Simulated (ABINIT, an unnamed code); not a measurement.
# Al2O3 (R-3): one start, several treatments of the self-energy, part 2 of 2

Aim: compare treatments of exchange, screening and correlation for the gap of Al2O3 (R-3).

ABINIT 10.8.3; LDA and many-body steps on it, plane waves. Known limits of the many-body steps: not at the basis limit; coarse k mesh.

So far. Step 6 (G0W0, von der Linden-Horsch plasmon pole): Against G0W0 in ABINIT (2×2×2 mesh, 82 bands, screening to 114.3 eV, Godby-Needs plasmon pole), the gap moves by +0.067 eV. Step 7 (One-shot Hartree-Fock): Against G0W0 in ABINIT (2×2×2 mesh, 82 bands, screening to 114.3 eV, Godby-Needs plasmon pole), the gap moves by +7.844 eV.

## (8) Screening, 2×2×2 mesh, 82 bands, screening to 114.3 eV

This step: RPA screening on LDA, plane waves, norm-conserving pseudopotentials.

Contents of run.abi:

```
acell 3*1.0 Angstrom
rprim 
  2.398800013908 1.384947833785 4.462708699993
  -2.398800013908 1.384947833785 4.462708699993
  0.000000000000 -2.769895667501 4.462708700014
ntypat 2
znucl 13 8
natom 10
typat 1 1 1 1 2 2 2 2 2 2
xred 
  0.000000000000 0.000000000000 0.000000000000
  0.500000000000 0.500000000000 0.500000000000
  0.693198150000 0.693198150000 0.693198150000
  0.306801850000 0.306801850000 0.306801850000
  0.396037710000 0.107972520000 0.720361470000
  0.892027480000 0.279638530000 0.603962290000
  0.279638530000 0.603962290000 0.892027480000
  0.720361470000 0.396037710000 0.107972520000
  0.107972520000 0.720361470000 0.396037710000
  0.603962290000 0.892027480000 0.279638530000
pp_dirpath "pseudos"
pseudos "Al.upf, O.upf"
ecut 36
ngkpt 2 2 2
nshiftk 1
shiftk 0 0 0
kptopt 1
chksymbreak 0
istwfk *1
occopt 1
irdwfk 1
optdriver 3
nband 82
ecuteps 4.2
inclvkb 2
awtr 1
symchi 1
gwcalctyp 2
nfreqre 16
freqremax 40 eV
nfreqim 8
spmeth 1
nomegasf 120
indata_prefix "in"
outdata_prefix "out"
tmpdata_prefix "tmp"
```

Launch:

```console
OMP_NUM_THREADS=1 mpirun -n 4 abinit run.abi > log
```

Numbers of over 12 decimals in the logs are rounded to 6 here.

Output:

```text
.Version 10.8.3 of ABINIT. v10.8.2 released Aug 2026.

 Symmetries : space group R-3 (#148); Bravais hR (rhombohedral)
[... echo of the input left out ...]
== DATASET  1 ==================================================================
-   mpi_nproc: 4, omp_nthreads: 1 (-1 if OMP is not activated)

--- !DatasetInfo
iteration_state: {dtset: 1, }
dimensions: {natom: 10, nkpt: 4, mband: 82, nsppol: 1, nspinor: 1, nspden: 1, mpw: 6226, }
cutoff_energies: {ecut:  36.0, pawecutdg:  -1.0, }
electrons: {nelect:   4.80000000E+01, charge:   0.00000000E+00, occopt:   1.00000000E+00, tsmear:   1.00000000E-02, }

 SCREENING: Calculation of the susceptibility and dielectric matrices

 Based on a program developped by R.W. Godby, V. Olevano, G. Onida, and L. Reining.
 Incorporated in ABINIT by V. Olevano, G.-M. Rignanese, and M. Torrent.
.Using double precision arithmetic ; gwpc =  8

[... cell and pseudopotentials left out ...]
--------------------------------------------------------------------------------

 ==== K-mesh for the wavefunctions ====
 Number of points in the irreducible wedge :     4
[... list of points left out ...]
 Together with  6 symmetry operations and time-reversal symmetry
 yields     8 points in the full Brillouin Zone.

 ==== Q-mesh for the screening function ====
 Number of points in the irreducible wedge :     4
[... list of points left out ...]
 Together with  6 symmetry operations and time-reversal symmetry
 yields     8 points in the full Brillouin Zone.

 setmesh: FFT mesh size selected  =    36x   36x   36
          total number of points  =        46656

 vcoul_init : cutoff-mode = AUXILIARY_FUNCTION
 q-points for optical limit:   1
     1)      0.000010    0.000020    0.000030

- screening: taking advantage of time-reversal symmetry
- Maximum band index for partially occupied states nbvw = 24
- Remaining bands to be divided among processors   nbcw = 58
- Number of bands treated by each node ~14

 Number of electrons calculated from density =   48.0000; Expected =   48.0000
 average of density, n =  0.079959
 r_s =    1.4400
 omega_plasma =   27.2765 [eV]

 calculating chi0 at frequencies [eV] :
  1    0.000000E+00    0.000000E+00
  2    2.666667E+00    0.000000E+00
  3    5.333333E+00    0.000000E+00
[...]
23    0.000000E+00    6.946860E+01
 24    0.000000E+00    9.781255E+01

--------------------------------------------------------------------------------
  q-point number  1        q = ( 0.000000, 0.000000, 0.000000) [r.l.u.]
--------------------------------------------------------------------------------
[... chi0 elements left out ...]
  [... further frequencies ...]

 No. of calculated frequencies >  15, stop printing
 For q-point:  0.000010 0.000020 0.000030
  dielectric constant =   3.0410
  dielectric constant without local fields =   3.2678

  Average fulfillment of the sum rule on Im[epsilon] for q-point    1 :     39.13  [%]
[... wings left out ...]
  q-point number  2        q = ( 0.500000, 0.000000, 0.000000) [r.l.u.]
--------------------------------------------------------------------------------
[... chi0 elements left out ...]
  [... further frequencies ...]

 No. of calculated frequencies >  15, stop printing
  Average fulfillment of the sum rule on Im[epsilon] for q-point    2 :     47.37  [%]

 [... 2 further q-points ...]
```

This step gave:

```
ε∞ with local fields, on this mesh, along the program's q direction : 3.041
the same without local fields                                       : 3.268
plasma frequency                                                    : 27.28 eV
plane waves in the screening matrix                                 : 253
```

## (9) G0W0, contour deformation

This step: G0W0 on LDA, plane waves, norm-conserving pseudopotentials.

run.abi: that of step 8 with these lines changed.

```diff
@@ -31,14 +31,14 @@
 irdwfk 1
-optdriver 3
+optdriver 4
 nband 82
+gwcalctyp 2
+ecutsigx 36
+symsigma 1
+nkptgw 1
+kptgw 
+  0.0000000000 0.0000000000 0.0000000000
+bdgw 
+  23 26
 ecuteps 4.2
-inclvkb 2
-awtr 1
-symchi 1
-gwcalctyp 2
-nfreqre 16
-freqremax 40 eV
-nfreqim 8
-spmeth 1
-nomegasf 120
+irdscr 1
 indata_prefix "in"
```

Output:

```text
.Version 10.8.3 of ABINIT. v10.8.2 released Aug 2026.

 Symmetries : space group R-3 (#148); Bravais hR (rhombohedral)
[... echo of the input left out ...]
== DATASET  1 ==================================================================
-   mpi_nproc: 4, omp_nthreads: 1 (-1 if OMP is not activated)

--- !DatasetInfo
iteration_state: {dtset: 1, }
dimensions: {natom: 10, nkpt: 4, mband: 82, nsppol: 1, nspinor: 1, nspden: 1, mpw: 6226, }
cutoff_energies: {ecut:  36.0, pawecutdg:  -1.0, }
[...]
24   4.754 -20.034 -25.114   4.436   0.816  -0.225 -20.559  -0.526   4.229
[...]
26  13.646 -11.983  -6.257  -3.233   0.860  -0.162  -9.838   2.145  15.791
       26   0.000   0.000   0.000  -0.000   0.000   0.000  -0.000  -0.000  -0.000

== END DATASET(S) ==============================================================
================================================================================

 -outvars: echo values of variables after computation  --------
           etotal      0.0000000000E+00
            nband          82
             nkpt           4
          spgroup         148
 [... the other variables as echoed above ...]

 Calculation completed.
```

Numbers from this step:

| Item | Value |
| --- | --- |
| G0W0 gap on the points computed | 8.508 eV |
| starting gap on the mesh | 6.045 eV |
| k of the valence top | 0, 0, 0 |
| k of the conduction bottom | 0, 0, 0 |
| least direct G0W0 gap on the computed points | 8.508 eV |

Against G0W0 in ABINIT (2×2×2 mesh, 82 bands, screening to 114.3 eV, Godby-Needs plasmon pole), the gap moves by +0.015 eV.

## (10) The runs together

```csv
run,mesh,bands,screening cutoff (eV),DFT gap (eV),gap on the mesh (eV),direct (eV),ε∞ used
"G0W0, Godby-Needs plasmon pole",2×2×2,82,114.3,6.045,8.493,8.493,3.03
"G0W0, Hybertsen-Louie plasmon pole",2×2×2,82,114.3,6.045,8.646,8.646,3.03
"G0W0, von der Linden-Horsch plasmon pole",2×2×2,82,114.3,6.045,8.560,8.560,3.03
one-shot Hartree-Fock,2×2×2,-,-,6.045,16.337,16.337,-
"G0W0, contour deformation",2×2×2,82,114.3,6.045,8.508,8.508,3.04
```

## (11) What came out

| Property | Result |
| --- | --- |
| G0W0, Godby-Needs plasmon pole | 8.493 eV |
| G0W0, Hybertsen-Louie plasmon pole | 8.646 eV |
| G0W0, von der Linden-Horsch plasmon pole | 8.560 eV |
| one-shot Hartree-Fock | 16.337 eV |
| G0W0, contour deformation | 8.508 eV |
| known limits | not at the basis limit; coarse k mesh |

**Reading.** G0W0, Hybertsen-Louie plasmon pole: +0.153 eV against G0W0, Godby-Needs plasmon pole. G0W0, von der Linden-Horsch plasmon pole: +0.067 eV against G0W0, Godby-Needs plasmon pole. One-shot Hartree-Fock: +7.844 eV against G0W0, Godby-Needs plasmon pole. G0W0, contour deformation: +0.015 eV against G0W0, Godby-Needs plasmon pole. Bare exchange alone opens the gap to 16.34 eV; against G0W0, correlation takes back 7.84 eV. Bands and cutoff are finite, so the gap is not at the basis limit. The miss can reach some tenths of an eV and take either sign; the mesh is an error of its own. In the G0W0 runs levels were corrected at 1 k point alone, so a gap called «on the mesh» is the least over those, and an edge elsewhere would be missed. The 2×2×2 mesh is coarse for this cell, which bears on the long-range parts of exchange and screening.

[Paths, hosts, dates, memory and timing lines, banners, echoed tables and standing remarks are left out of the program output.]

[Logs are printed without paths, hosts, clocks, repeated set-up lines and the standing remarks that a program may print on its own settings, such as how far it seeks lower states.]

[Runs of the session that timed out or met a known fault of the program may be left out.]

[Hosts, paths, dates, database ids (printed as entryN), source tags and the programs' standing remarks are cut or masked in the printed files.]

[G0W0 gaps are taken among the corrected bands and points alone; a level outside them can change the order at an edge.]

[Where the unnamed code stands beside ABINIT at settings called matched, ABINIT's density can come from a denser mesh and the files from another edition; pairs whose starting gaps differed by over 0.03 eV were left out, so agreement reads better than it is.]
